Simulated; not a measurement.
# CuBiSeO (P4/nmm): the dielectric response by several routes, part 2 of 2

How strongly does CuBiSeO (P4/nmm) screen? Routes: perturbation theory, a sum over states and the RPA step of G0W0.

Linear response on r2SCAN, plane waves, PAW. Known limits of the many-body steps: not at the basis limit; model gap, bands may invert with spin-orbit coupling; d shell near the gap, gap tends to lie low; no spin-orbit coupling; coarse k mesh.

So far. Step 2 (Response to a homogeneous field): One over ε∞ averages 0.08, well under the quarter of exact exchange in PBE0, which by this rule of thumb may open the gap too far. Step 3 (Independent-particle spectrum): The sum gives ε∞ = 13.44 and 11.80 without local fields.

In doubt: one-shot GW on d or f shells is unsure (step 4), so the values of those runs are not to be relied on.

### Step 4. RPA screening from the G0W0 run

Now the one-shot GW correction: screening in the RPA, then the self-energy of the levels asked for. This step takes PAW set soft_1 files.

This step: G0W0 on r2SCAN, plane waves, PAW; PAW set soft_1.

Contents of input.yaml:

```yaml
crystal:
  lattice:
    - [3.9221, 0.0, 0.0]
    - [0.0, 3.9221, 0.0]
    - [0.0, 0.0, 8.9133]
  atoms:
    - { symbol: Cu, position: [0.0, 0.0, 0.5] }
    - { symbol: Cu, position: [0.5, 0.5, 0.5] }
    - { symbol: Bi, position: [0.0, 0.5, 0.8600640328] }
    - { symbol: Bi, position: [0.5, 0.0, 0.1399359672] }
    - { symbol: Se, position: [0.5, 0.0, 0.6731283907] }
    - { symbol: Se, position: [0.0, 0.5, 0.3268716093] }
    - { symbol: O, position: [0.5, 0.5, 0.0] }
    - { symbol: O, position: [0.0, 0.0, 0.0] }
kpoints:
  mp_grid: { grid: [4, 4, 2] }
hamiltonian:
  xc: r2scan
  pseudopotentials: { kind: paw, paw: { folder: soft_1 } }
scf:
  occupations: { method: fixed }
gw:
  n_empty_bands: 880
  ecut_chi: 200.0
  qp_bands: [v2, c2]
  qp_kpoints: band_edges
  screening: { model: contour_deformation }
```

On the command line:

```
$ dft run input.yaml --threads 24 --pin off --max-ram 82944MiB --backend cuda --events-out ev --progress --plain --runs-dir out --devices 1 --max-vram 78GiB
```

Numbers of over 12 decimals in the logs are rounded to 6 here.

The program printed:

```text
GPUs: using 1 of 1 available (devices: 1).
[...]
Crystal: 8 atoms, lattice volume = 137.112 Å³
Basis set: ecut = 500 eV, 3465 PW (Γ), exchange–correlation on 120×120×288 points (64 copies of the dense FFT grid, shifted against one another)
Bands: 68, of which v1, the nominal top of the filled ones, is band 56 counted from 1 (55 counted from 0)
Symmetry: 16 space group operations
[...]
k-points: 12 of 32
[...]
1    57     12.7858    -9.6906    -3.9592   -13.5600  0.7751    12.6965    12.6961  root
     1    58     12.9063   -15.8924    -2.5739   -18.5212  0.7534    12.9613    12.9612  root
[...]
10    55     11.0444   -43.6149     7.9920   -35.7419  0.6303    11.1623    11.1633  root
    10    56     11.0444   -43.6149     7.9920   -35.7419  0.6303    11.1623    11.1633  root
    10    57     13.1656   -14.7349    -2.7662   -17.5710  0.7553    13.2358    13.2356  root
    10    58     13.1656   -14.7349    -2.7662   -17.5710  0.7553    13.2358    13.2356  root
[key lines of the parts left out:]
SCF converged after 12 iterations
```

Wall time 25 s (1 × NVIDIA GB200 (shared by 2 runs) with 24 threads of Arm Neoverse V2, shared host); peak memory 3.9 GiB; 69 s of CPU time.

Numbers from this step:

* bands summed: 936
* RPA ε∞ on this mesh (eigenvalues): 11.35, 19.82, 19.82
* plane waves in the screening matrix: 905
* G0W0 gap on the mesh: 0.5607 eV
* k of the valence top: 0, 0.25, -0.5
* k of the conduction bottom: 0, 0, -0.5
* starting gap on the mesh: 0.5878 eV
* least direct G0W0 gap on the computed points: 0.5847 eV

The gap on the mesh goes from 0.59 eV to 0.56 eV, a correction of −0.03 eV. Between the two edge states, bare exchange in place of the xc potential would open the gap by 8.48 eV, and correlation takes back 8.51 eV.

Mean over the mesh in bins of 0.25 1/Å. The static inverse dielectric function, diagonal by length of q+G:

length of q+G (Å⁻¹), static inverse dielectric function, diagonal and a bar from the least value:
```
     0.35      0.125 
     0.51      0.163 #
     0.75      0.225 ###
     0.95      0.288 ######
     1.23      0.368 ########
     1.50      0.447 ###########
     1.75      0.515 ##############
     2.01      0.582 ################
     2.24      0.634 ##################
     2.50      0.687 ####################
     2.74      0.731 #####################
     2.99      0.769 ######################
     3.25      0.805 ########################
     3.50      0.836 #########################
     3.76      0.862 ##########################
     4.01      0.885 ##########################
     4.25      0.902 ###########################
     4.50      0.917 ############################
     4.75      0.930 ############################
     5.00      0.941 ############################
     5.26      0.949 #############################
     5.50      0.957 #############################
     5.75      0.963 #############################
     6.01      0.969 #############################
     6.25      0.974 ##############################
     6.50      0.978 ##############################
     6.75      0.981 ##############################
     6.99      0.984 ##############################
     7.19      0.986 ##############################
```

### Step 5. The values together

Times are wall times on 1 × NVIDIA GB200 (shared by 2 runs) with 24 threads of Arm Neoverse V2, shared host, good to a factor of about two.

| method | mesh | ε∞, low | middle | high | mean | time |
| --- | --- | --- | --- | --- | --- | --- |
| perturbation theory (local fields and xc kernel) | 6×6×2 (response on 864 points) | 11.52 | 13.46 | 13.46 | 12.81 | 14 s |
| sum over states (no local fields) | 6×6×4 | 11.80 | 13.44 | 13.44 | 12.89 | 10 s |
| RPA with local fields, on the GW mesh | 4×4×2 | 11.35 | 19.82 | 19.82 | 16.99 | 25 s |

### Step 6. Outcome

* perturbation theory (local fields and xc kernel): 11.52, 13.46, 13.46
* sum over states (no local fields): 11.80, 13.44, 13.44
* RPA with local fields, on the GW mesh: 11.35, 19.82, 19.82

**Reading.** Mean Born effective charge: Cu1 1.16, Bi3 6.23, Se5 -3.16, O7 -4.23 e. Distinct peaks of the ε₂ (xx=yy) stand at 2.0, 3.5 and 5.8 eV; the one at 5.8 eV is strongest. Distinct peaks of the loss function (xx=yy) stand at 12.6 and 20.6 eV; the one at 20.6 eV is strongest. The sum without local fields gives 12.89 in the mean against 12.81 by perturbation theory; local fields lower ε∞ and the xc kernel gives part of it back, though the sum also carries the error of its own mesh. The RPA values on the 4×4×2 mesh average 1.33 times those of perturbation theory (means 16.99 and 12.81, which can hide unlike anisotropies). Without the xc kernel RPA should lie a little lower; it lies higher here. Perturbation theory sums its response on a denser mesh of its own, so the coarser sum of the GW run is the likely cause. Ions are clamped, so the lattice part of the static constant is not in these numbers.

[Paths, hosts, dates, memory and timing lines, banners, echoed tables and standing remarks are left out of the program output.]

[Logs are printed without paths, hosts, clocks, repeated set-up lines and the standing remarks that a program may print on its own settings, such as how far it seeks lower states.]

[Runs of the session that timed out or met a known fault of the program may be left out.]

[Cells called generated may have been cut or substituted from an entry of the Crystallography Open Database or the Materials Project.]

[Hosts, paths, dates, database ids (printed as entryN), source tags and the programs' standing remarks are cut or masked in the printed files.]
